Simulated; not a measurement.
# Ru (P6_3/mmc, 2 atoms in the cell): phonons up a ladder of methods, part 2 of 3

Which level is worth its cost for the vibrations of Ru (P6_3/mmc, 2 atoms in the cell)?

DFT PBEsol, scalar-relativistic, plane waves, PAW (the session's first sound run).

So far. Step 3 (Relaxing to small forces for the phonons): The forces vanish by symmetry and the pressure is 0.002 GPa, within the tolerances set. The cell now holds 13.32 Å³/atom.

## Step 4: Phonons at this level, cutoff 420 eV, level PBEsol, PAW

Phonons at the base level, against which the other rungs are read.

Input file input.yaml:

```yaml
crystal:
  lattice:
    - [2.690424026, 0.0, 0.0]
    - [-1.345212013, 2.3299755534, 0.0]
    - [0.0, 0.0, 4.2489440087]
  atoms:
    - { symbol: Ru, position: [0.3333333333, 0.6666666667, 0.25] }
    - { symbol: Ru, position: [0.6666666667, 0.3333333333, 0.75] }
kpoints:
  mp_grid: { grid: [18, 18, 12] }
hamiltonian:
  xc: pbesol
scf:
  occupations: { method: methfessel_paxton, width: 0.2 }
output:
  eigenvalues: true
phonons:
  method: dfpt
```

Started as:

```console
dft run input.yaml --threads 4 --pin off --max-ram 16384MiB --backend cpu --events-out ev --progress --plain --runs-dir out
```

Numbers of over 12 decimals in the logs are rounded to 6 here.

Log:

```text
zone centre: on kpoints.mp_grid the ground state, and the responses unless they are solved on pairs of k-points, stand on 637 of the mesh's 3888 k-points, reduced under 4 symmetry operations, with k and −k counted as one. Each operation leaves every solved displacement unchanged or reverses it
[...]
Crystal: 2 atoms, lattice volume = 26.635 Å³
Basis set: ecut = 420 eV, 537 PW (Γ), exchange–correlation on 36×36×60 points (8 copies of the dense FFT grid, shifted against one another)
Bands: 20, of which v1, the nominal top of the filled ones, is band 16 counted from 1 (15 counted from 0)
Symmetry: 24 space group operations
k-points: 637 of 3888 (irreducible under 4 space group operations, time reversal used)
[...]
SCF iter   1: F=—  HF=-11633.013108 eV  |F-HF|=—  |Δ(HF+E_count)|=         —  Δρ=1.09e-2  dr2=1.91e-2  ethr=1.77e-3  ⟨swp⟩=5.0  Hψ=113609  notcnv=0  defer=73
automatic band count: the SCF goes on with 24 bands, as 20 were too few: they end inside the smearing window of the response
[...]
SCF iter   2: F=—  HF=-11633.009868 eV  |F-HF|=—  |Δ(HF+E_count)|=   3.24e-3  S|Δr|=    0.00e0  Δρ=5.73e-3  dr2=5.11e-3  ethr=5.97e-5  ⟨swp⟩=2.1  Hψ=22349  notcnv=0  defer=76
[...]
SCF iter   7: F=-11633.008909 eV  HF=-11633.008909 eV  |F-HF|=3.64e-12  |Δ(HF+E_count)|=  2.15e-10  S|Δr|=    0.00e0  Δρ=3.45e-7  dr2=8.19e-12  ethr=1.00e-12  ⟨swp⟩=7.4  Hψ=86481  notcnv=0
SCF 1 converged in 7 iterations: F = -11633.008909 eV  dr2 = 8.19e-12
[...]
DFPT response loops at Γ: preconditioner auto → Kerker (q_TF=auto, 2.813 Å⁻¹) (partly filled bands, converged f_vac=0.000); β = 1.00, the filter's whole step (`scf.mixing.beta` (0.50) is not read by the response loops under this deck's `scf.mixing.preconditioner`; to damp them name `kerker` or `kerker_dos`, under which they read `scf.mixing.beta`, and type it under 1.00, their step now; both keys bind the ground state too); Broyden in place of MSR1
SCF converged after 7 iterations
[...]
Free energy (F): -11633.008909 eV
[...]
Internal energy: -11633.009392 eV  (E = F + TS)
E sigma→0 (E₀):  -11633.009030 eV
Entropy (-TS):   0.000483 eV (0.242 meV/atom)
Fermi energy:    23.942366 eV
[...]
--- Band table (eV; the first three rows and the last of 637) ---
  k-point 0: bands = [... 12 lower, 21.4554, 21.9641, 21.9641, 22.4900, 22.4900, 25.1677, 25.1677, 25.2170, ... 4 higher]
  k-point 1: bands = [... 12 lower, 21.4143, 21.9148, 21.9148, 22.6070, 22.6070, 24.9467, 25.1746, 25.1746, ... 4 higher]
  k-point 2: bands = [... 12 lower, 21.3002, 21.7810, 21.7810, 22.9014, 22.9014, 24.2505, 25.1789, 25.1789, ... 4 higher]
  k-point 636: bands = [... 12 lower, 21.2133, 21.2133, 22.5563, 22.5563, 25.6468, 25.6468, 29.0950, 29.0950, ... 4 higher]
--- Phonons (Γ-DFPT): 2 representative perturbations + reference, on 637 of 3888 k-points (Σ response iterations 7) ---
  k mesh reduced under 4 symmetry operations, with k and −k counted as one. Each operation leaves every solved displacement unchanged or reverses it
  ASR residual: 2.431e-4 → 0.000e0 eV/Å²; symmetrization residual: 3.739e-13 eV/Å²
  ASR residual per site (eV/Å²): 2.43e-4 2.43e-4
  Γ frequencies (cm⁻¹): 0.00 0.00 0.00 207.36 207.36 270.64
  non-analytic LO–TO correction: not included (Born effective charges unavailable; polar crystals: no LO–TO splitting at Γ)
```

Run time: 26 s. Hardware: 4 threads of Arm Neoverse V1, shared host; peak memory 1.2 GiB.

In the SCF lines HF is the Harris–Foulkes energy and dr2 the Hartree energy of the density residual, in eV; the loop may stop once dr2 is under the threshold and the program's other checks hold. Hψ counts applications of the Hamiltonian.

Numbers from this step:

| Property | Result |
| --- | --- |
| sum-rule residual before enforcement | 2.43e-4 eV/Å² |
| point group | 6/mmm |
| highest optical mode at the zone centre (no LO-TO term) | 270.6 cm⁻¹ |
| lowest optical zone-centre mode | 207.4 cm⁻¹ |

Patterns of degenerate modes are one choice out of their space. Modes at Γ:

| mode | frequency (cm⁻¹) | symmetry |
| --- | --- | --- |
| 1 | 0.0 | acoustic |
| 2 | 0.0 | acoustic |
| 3 | 0.0 | acoustic |
| 4 | 207.4 | E2g |
| 5 | 207.4 | E2g |
| 6 | 270.6 | B1g |

Displacements in mode 5 (207.4 cm⁻¹), the largest set to 1:
```
Ru1  1.00  0.00  0.00
Ru2 -1.00  0.00  0.00
```

Displacements in mode 6 (270.6 cm⁻¹), the largest set to 1:
```
Ru1  0.00  0.00 -1.00
Ru2  0.00  0.00  1.00
```

Acoustic zeros apart, the lowest mode solved is real, 207 cm⁻¹.

## Step 5: Relaxation at the next level, cutoff 420 eV, level LDA, PAW

LDA is the simplest rung. It overbinds, so a smaller cell is to be expected. The cell is relaxed at this level first, starting from the base cell; the level goes from PBEsol, PAW to LDA, PAW.

This step: DFT LDA, scalar-relativistic, plane waves, PAW.

Edit input.yaml of step 4 so:

```diff
@@ -11,3 +11,3 @@
 hamiltonian:
-  xc: pbesol
+  xc: lda
 scf:
@@ -15,4 +15,9 @@
 output:
+  forces: true
+  stress: true
   eigenvalues: true
-phonons:
-  method: dfpt
+relax:
+  adjacent_minimum: "off"
+  f_tol: 0.001
+  max_steps: 60
+  cell: { stress_tol: 0.01 }
```

Log:

```text
[...]
Crystal: 2 atoms, lattice volume = 26.635 Å³
Basis set: ecut = 420 eV, 537 PW (Γ)
Bands: 20, of which v1, the nominal top of the filled ones, is band 16 counted from 1 (15 counted from 0)
Symmetry: 24 space group operations
[...]
k-points: 259 of 3888
[...]
k-point 258: bands = [... 12 lower, 21.4519, 21.4519, 23.0329, 23.0329, 25.5982, 25.5982, 33.0477, 33.0477]
--- Relaxed structure (4 steps of the walk, 3 accepted, 1 SCFs on fresh bases) ---
[...]
cell:  # Å, volume = 26.1679 Å³
    - [2.674713, 0.0, 0.0]
    - [-1.337357, 2.316370, 0.0]
    - [0.0, 0.0, 4.223603]
  atoms:
    - { symbol: Ru, position: [0.333333, 0.666667, 0.250000] }
    - { symbol: Ru, position: [0.666667, 0.333333, 0.75] }
[key lines of the parts left out:]
SCF converged after 5 iterations
Free energy (F): -11516.591173 eV
Fermi energy:    24.301283 eV
P = ⅓ Tr σ = 0.0043 GPa (0.043 kbar)
```

It took 8.6 s on 4 threads; peak memory 0.41 GiB; 32 s of CPU time.

Step by step:

| step | energy less that of the first step (eV) | largest force component (eV/Å) | pressure (GPa) | volume (Å³) |
| --- | --- | --- | --- | --- |
| 1 | 0.0000 | 0.0000 | -6.23 | 26.64 |
| 2 | 0.0017 | 0.0000 | 7.29 | 25.68 |
| 3 | -0.0093 | 0.0000 | -0.23 | 26.18 |
| 4 | -0.0093 | 0.0000 | 0.01 | 26.17 |
| 5* | -0.0092 | 0.0000 | 0.00 | 26.17 |

Relaxation steps marked * repeat the geometry before them on a plane-wave basis chosen anew for their cell, so energy and pressure can jump there. Relaxation step 2 was tried and not accepted.

Forces are held to the 24 operations that the run works with; a distortion that breaks them can't arise in this run.

| conventional cell, symmetrised | before | after | change |
| --- | --- | --- | --- |
| a (Å) | 2.690 | 2.675 | -0.6 % |
| b (Å) | 2.690 | 2.675 | -0.6 % |
| c (Å) | 4.249 | 4.224 | -0.6 % |
| volume (Å³/atom) | 13.32 | 13.08 | -1.8 % |

Final coordinates:

```xyz
2
Lattice="2.6747 0.0000 0.0000 -1.3374 2.3164 0.0000 0.0000 0.0000 4.2236" Properties=species:S:1:pos:R:3 pbc="T T T"
Ru    0.0000    1.5442    1.0559
Ru    1.3374    0.7721    3.1677
```

This step gave:

| Property | Result |
| --- | --- |
| pressure | 0.004327 GPa |
| volume per atom | 13.08 Å³ |

The volume is 13.08 Å³/atom, -1.8 % against the base level.

## Step 6: Phonons at this level, cutoff 420 eV, level LDA, PAW

Phonons at this level's own cell.

input.yaml, the sections that differ from step 5:

```yaml
crystal:
  lattice:
    - [2.6747133719, 0.0, 0.0]
    - [-1.3373566859, 2.3163697279, 0.0]
    - [0.0, 0.0, 4.2236032171]
  atoms:
    - { symbol: Ru, position: [0.3333333333, 0.6666666667, 0.25] }
    - { symbol: Ru, position: [0.6666666667, 0.3333333333, 0.75] }
output:
  eigenvalues: true
phonons:
  method: dfpt
# kpoints, hamiltonian, scf: as in step 5
# relax: removed
```

Log:

```text
[...]
Crystal: 2 atoms, lattice volume = 26.168 Å³
Basis set: ecut = 420 eV, 537 PW (Γ), exchange–correlation on 36×36×60 points (8 copies of the dense FFT grid, shifted against one another)
Bands: 20, of which v1, the nominal top of the filled ones, is band 16 counted from 1 (15 counted from 0)
Symmetry: 24 space group operations
k-points: 637 of 3888 (irreducible under 4 space group operations, time reversal used)
[...]
k-point 2: bands = [... 12 lower, 21.5849, 22.0771, 22.0771, 23.2275, 23.2275, 24.6607, 25.5717, 25.5717, ... 4 higher]
  k-point 636: bands = [... 12 lower, 21.5232, 21.5232, 22.8723, 22.8723, 26.0558, 26.0558, 29.5768, 29.5768, ... 4 higher]
[...]
ASR residual: 5.109e-5 → 0.000e0 eV/Å²; symmetrization residual: 9.394e-10 eV/Å²
  ASR residual per site (eV/Å²): 5.11e-5 5.11e-5
  Γ frequencies (cm⁻¹): 0.00 0.00 0.00 211.50 211.50 277.51
[...]
[key lines of the parts left out:]
SCF converged after 8 iterations
Free energy (F): -11516.591174 eV
Fermi energy:    24.301283 eV
```

Elapsed: 26 s, on 4 threads; peak memory 1.2 GiB; 98 s of CPU time.

The highest optical mode at the zone centre (no LO-TO term) is 277.5 cm⁻¹, +6.9 cm⁻¹ against the base run, at a volume -1.8 % from the base. Acoustic zeros apart, the lowest mode solved is real, 212 cm⁻¹.

## Step 7: Relaxation at the next level, cutoff 420 eV, level PBE, PAW

PBE is the common GGA; it tends to give cells a little large. The cell is relaxed at this level first, starting from the base cell; the level goes from PBEsol, PAW to PBE, PAW.

This step: DFT PBE, scalar-relativistic, plane waves, PAW.

Input file input.yaml:

```yaml
crystal:
  lattice:
    - [2.690424026, 0.0, 0.0]
    - [-1.345212013, 2.3299755534, 0.0]
    - [0.0, 0.0, 4.2489440087]
  atoms:
    - { symbol: Ru, position: [0.3333333333, 0.6666666667, 0.25] }
    - { symbol: Ru, position: [0.6666666667, 0.3333333333, 0.75] }
kpoints:
  mp_grid: { grid: [18, 18, 12] }
hamiltonian:
  xc: pbe
scf:
  occupations: { method: methfessel_paxton, width: 0.2 }
output:
  forces: true
  stress: true
  eigenvalues: true
relax:
  adjacent_minimum: "off"
  f_tol: 0.001
  max_steps: 60
  cell: { stress_tol: 0.01 }
```

Log:

```text
[...]
Crystal: 2 atoms, lattice volume = 26.635 Å³
Basis set: ecut = 420 eV, 537 PW (Γ), exchange–correlation on 36×36×60 points (8 copies of the dense FFT grid, shifted against one another)
Bands: 20, of which v1, the nominal top of the filled ones, is band 16 counted from 1 (15 counted from 0)
Symmetry: 24 space group operations
[...]
k-points: 259 of 3888
[...]
k-point 258: bands = [... 12 lower, 20.4626, 20.4626, 21.9752, 21.9752, 24.3289, 24.3289, 31.4423, 31.4423]
--- Relaxed structure (6 steps of the walk, 6 accepted, 2 SCFs on fresh bases) ---
[...]
cell:  # Å, volume = 27.5275 Å³
    - [2.720744, 0.0, 0.0]
    - [-1.360372, 2.356233, 0.0]
    - [0.0, 0.0, 4.293991]
  atoms:
    - { symbol: Ru, position: [0.333333, 0.666667, 0.25] }
    - { symbol: Ru, position: [0.666667, 0.333333, 0.75] }
[key lines of the parts left out:]
SCF converged after 4 iterations
Free energy (F): -11757.377478 eV
Fermi energy:    23.135846 eV
P = ⅓ Tr σ = -0.0004 GPa (-0.004 kbar)
```

The job ended after 13 s (4 threads; peak memory 0.42 GiB).

Step by step:

| step | energy less that of the first step (eV) | largest force component (eV/Å) | pressure (GPa) | volume (Å³) |
| --- | --- | --- | --- | --- |
| 1 | 0.0000 | 0.0000 | 11.15 | 26.64 |
| 2 | -0.0031 | 0.0000 | -9.12 | 28.42 |
| 3 | -0.0296 | 0.0000 | -0.62 | 27.58 |
| 4 | -0.0297 | 0.0000 | 0.04 | 27.53 |
| 5 | -0.0297 | 0.0000 | 0.00 | 27.53 |
| 6* | -0.0301 | 0.0000 | -0.02 | 27.53 |
| 7 | -0.0301 | 0.0000 | 0.00 | 27.53 |
| 8* | -0.0301 | 0.0000 | 0.00 | 27.53 |

Relaxation steps marked * repeat the geometry before them on a plane-wave basis chosen anew for their cell, so energy and pressure can jump there.

Forces are held to the 24 operations that the run works with; a distortion that breaks them can't arise in this run.

| conventional cell, symmetrised | before | after | change |
| --- | --- | --- | --- |
| a (Å) | 2.690 | 2.721 | +1.1 % |
| b (Å) | 2.690 | 2.721 | +1.1 % |
| c (Å) | 4.249 | 4.294 | +1.1 % |
| volume (Å³/atom) | 13.32 | 13.76 | +3.4 % |

The relaxed structure:

```xyz
2
Lattice="2.7207 0.0000 0.0000 -1.3604 2.3562 0.0000 0.0000 0.0000 4.2940" Properties=species:S:1:pos:R:3 pbc="T T T"
Ru    0.0000    1.5708    1.0735
Ru    1.3604    0.7854    3.2205
```

The volume is 13.76 Å³/atom, +3.4 % against the base level.

## Step 8: Phonons at this level, cutoff 420 eV, level PBE, PAW

Phonons at this level's own cell.

input.yaml, the sections that differ from step 7:

```yaml
crystal:
  lattice:
    - [2.7207439562, 0.0, 0.0]
    - [-1.3603719781, 2.3562333832, 0.0]
    - [0.0, 0.0, 4.2939908152]
  atoms:
    - { symbol: Ru, position: [0.3333333333, 0.6666666667, 0.25] }
    - { symbol: Ru, position: [0.6666666667, 0.3333333333, 0.75] }
output:
  eigenvalues: true
phonons:
  method: dfpt
# kpoints, hamiltonian, scf: as in step 7
# relax: removed
```

Log:

```text
[...]
Crystal: 2 atoms, lattice volume = 27.528 Å³
Basis set: ecut = 420 eV, 537 PW (Γ), exchange–correlation on 40×40×60 points (8 copies of the dense FFT grid, shifted against one another)
Bands: 20, of which v1, the nominal top of the filled ones, is band 16 counted from 1 (15 counted from 0)
Symmetry: 24 space group operations
k-points: 637 of 3888 (irreducible under 4 space group operations, time reversal used)
[...]
k-point 2: bands = [... 12 lower, 20.6366, 21.0854, 21.0854, 22.1404, 22.1404, 23.4824, 24.2985, 24.2985, ... 4 higher]
  k-point 636: bands = [... 12 lower, 20.5410, 20.5410, 21.8262, 21.8262, 24.7364, 24.7364, 28.1069, 28.1069, ... 4 higher]
[...]
ASR residual: 8.811e-5 → 0.000e0 eV/Å²; symmetrization residual: 6.368e-13 eV/Å²
  ASR residual per site (eV/Å²): 8.81e-5 8.81e-5
  Γ frequencies (cm⁻¹): 0.00 0.00 0.00 197.64 197.64 256.16
[...]
[key lines of the parts left out:]
SCF converged after 7 iterations
Free energy (F): -11757.377478 eV
Fermi energy:    23.135846 eV
```

Wall time 27 s (4 threads); peak memory 1.3 GiB.

The highest optical mode at the zone centre (no LO-TO term) is 256.2 cm⁻¹, -14.5 cm⁻¹ against the base run, at a volume +3.4 % from the base. Acoustic zeros apart, the lowest mode solved is real, 198 cm⁻¹.

## Step 9: Relaxation at the next level, cutoff 420 eV, level PBE+D3(BJ), PAW

PBE is the common GGA; it tends to give cells a little large. A dispersion correction is added, which pulls weakly bound parts together and so changes the cell and the soft modes. The cell is relaxed at this level first, starting from the base cell; the level goes from PBEsol, PAW to PBE+D3(BJ), PAW. More than one thing changes, so a shift can't be laid on one alone.

This step: DFT PBE+D3(BJ), scalar-relativistic, plane waves, PAW.

Input file input.yaml:

```yaml
crystal:
  lattice:
    - [2.690424026, 0.0, 0.0]
    - [-1.345212013, 2.3299755534, 0.0]
    - [0.0, 0.0, 4.2489440087]
  atoms:
    - { symbol: Ru, position: [0.3333333333, 0.6666666667, 0.25] }
    - { symbol: Ru, position: [0.6666666667, 0.3333333333, 0.75] }
kpoints:
  mp_grid: { grid: [18, 18, 12] }
hamiltonian:
  xc: pbe
  dispersion: d3bj
scf:
  occupations: { method: methfessel_paxton, width: 0.2 }
output:
  forces: true
  stress: true
  eigenvalues: true
relax:
  adjacent_minimum: "off"
  f_tol: 0.001
  max_steps: 60
  cell: { stress_tol: 0.01 }
```

Log:

```text
[...]
Crystal: 2 atoms, lattice volume = 26.635 Å³
Basis set: ecut = 420 eV, 537 PW (Γ), exchange–correlation on 36×36×60 points (8 copies of the dense FFT grid, shifted against one another)
Bands: 20, of which v1, the nominal top of the filled ones, is band 16 counted from 1 (15 counted from 0)
Symmetry: 24 space group operations
[...]
k-points: 259 of 3888
[...]
k-point 258: bands = [... 12 lower, 21.0652, 21.0652, 22.6090, 22.6090, 25.0573, 25.0573, 32.3414, 32.3414]
--- Relaxed structure (4 steps of the walk, 4 accepted, 1 SCFs on fresh bases) ---
[...]
cell:  # Å, volume = 26.8835 Å³
    - [2.698455, 0.0, 0.0]
    - [-1.349228, 2.336931, 0.0]
    - [0.0, 0.0, 4.263099]
  atoms:
    - { symbol: Ru, position: [0.333333, 0.666667, 0.250000] }
    - { symbol: Ru, position: [0.666667, 0.333333, 0.75] }
[key lines of the parts left out:]
SCF converged after 5 iterations
Free energy (F): -11758.623710 eV
Fermi energy:    23.817880 eV
P = ⅓ Tr σ = -0.0060 GPa (-0.060 kbar)
```

The job ended after 8.1 s (4 threads; peak memory 0.42 GiB; 31 s of CPU time).

The steps of the relaxation:

| step | energy less that of the first step (eV) | largest force component (eV/Å) | pressure (GPa) | volume (Å³) |
| --- | --- | --- | --- | --- |
| 1 | 0.0000 | 0.0000 | 3.17 | 26.64 |
| 2 | 0.0001 | 0.0000 | -2.99 | 27.13 |
| 3 | -0.0023 | 0.0000 | -0.05 | 26.89 |
| 4 | -0.0023 | 0.0000 | 0.00 | 26.88 |
| 5* | -0.0024 | 0.0000 | -0.01 | 26.88 |

Relaxation steps marked * repeat the geometry before them on a plane-wave basis chosen anew for their cell, so energy and pressure can jump there.

Forces are held to the 24 operations that the run works with; a distortion that breaks them can't arise in this run.

| conventional cell, symmetrised | before | after | change |
| --- | --- | --- | --- |
| a (Å) | 2.690 | 2.698 | +0.3 % |
| b (Å) | 2.690 | 2.698 | +0.3 % |
| c (Å) | 4.249 | 4.263 | +0.3 % |
| volume (Å³/atom) | 13.32 | 13.44 | +0.9 % |

Final coordinates:

```xyz
2
Lattice="2.6985 0.0000 0.0000 -1.3492 2.3369 0.0000 0.0000 0.0000 4.2631" Properties=species:S:1:pos:R:3 pbc="T T T"
Ru    0.0000    1.5580    1.0658
Ru    1.3492    0.7790    3.1973
```

The volume is 13.44 Å³/atom, +0.9 % against the base level.

## Step 10: Phonons at this level, cutoff 420 eV, level PBE+D3(BJ), PAW

Phonons at this level's own cell.

input.yaml, the sections that differ from step 9:

```yaml
crystal:
  lattice:
    - [2.6984553218, 0.0, 0.0]
    - [-1.3492276609, 2.3369308597, 0.0]
    - [0.0, 0.0, 4.2630985229]
  atoms:
    - { symbol: Ru, position: [0.3333333333, 0.6666666667, 0.25] }
    - { symbol: Ru, position: [0.6666666667, 0.3333333333, 0.75] }
output:
  eigenvalues: true
phonons:
  method: dfpt
# kpoints, hamiltonian, scf: as in step 9
# relax: removed
```

Log:

```text
[...]
Crystal: 2 atoms, lattice volume = 26.884 Å³
Basis set: ecut = 420 eV, 537 PW (Γ), exchange–correlation on 40×40×60 points (8 copies of the dense FFT grid, shifted against one another)
Bands: 20, of which v1, the nominal top of the filled ones, is band 16 counted from 1 (15 counted from 0)
Symmetry: 24 space group operations
k-points: 637 of 3888 (irreducible under 4 space group operations, time reversal used)
[...]
ASR residual: 4.060e-5 → 0.000e0 eV/Å²; symmetrization residual: 1.116e-12 eV/Å²
  pairwise dispersion correction: d3bj (s6 = 1.0, s8 = 0.7875, a1 = 0.4289, a2_bohr = 4.4407), with the weights of each atom's references fixed at the reference crystal's, and the forces and stress that the weights' published response gives there kept as a pressure on the atom's counted neighbours (hamiltonian.dispersion)
  ASR residual per site (eV/Å²): 4.06e-5 4.06e-5
  Γ frequencies (cm⁻¹): 0.00 0.00 0.00 204.72 204.72 272.88
[...]
[key lines of the parts left out:]
SCF converged after 7 iterations
Free energy (F): -11758.623710 eV
Fermi energy:    23.817881 eV
```

Run time: 27 s. Hardware: 4 threads; peak memory 1.2 GiB.

The highest optical mode at the zone centre (no LO-TO term) is 272.9 cm⁻¹, +2.2 cm⁻¹ against the base run, at a volume +0.9 % from the base. Acoustic zeros apart, the lowest mode solved is real, 205 cm⁻¹.

[end of part 2 of 3]

[Logs are printed without paths, hosts, clocks, repeated set-up lines and the standing remarks that a program may print on its own settings, such as how far it seeks lower states.]

[Hosts, paths, dates, database ids (printed as entryN), source tags and the programs' standing remarks are cut or masked in the printed files.]
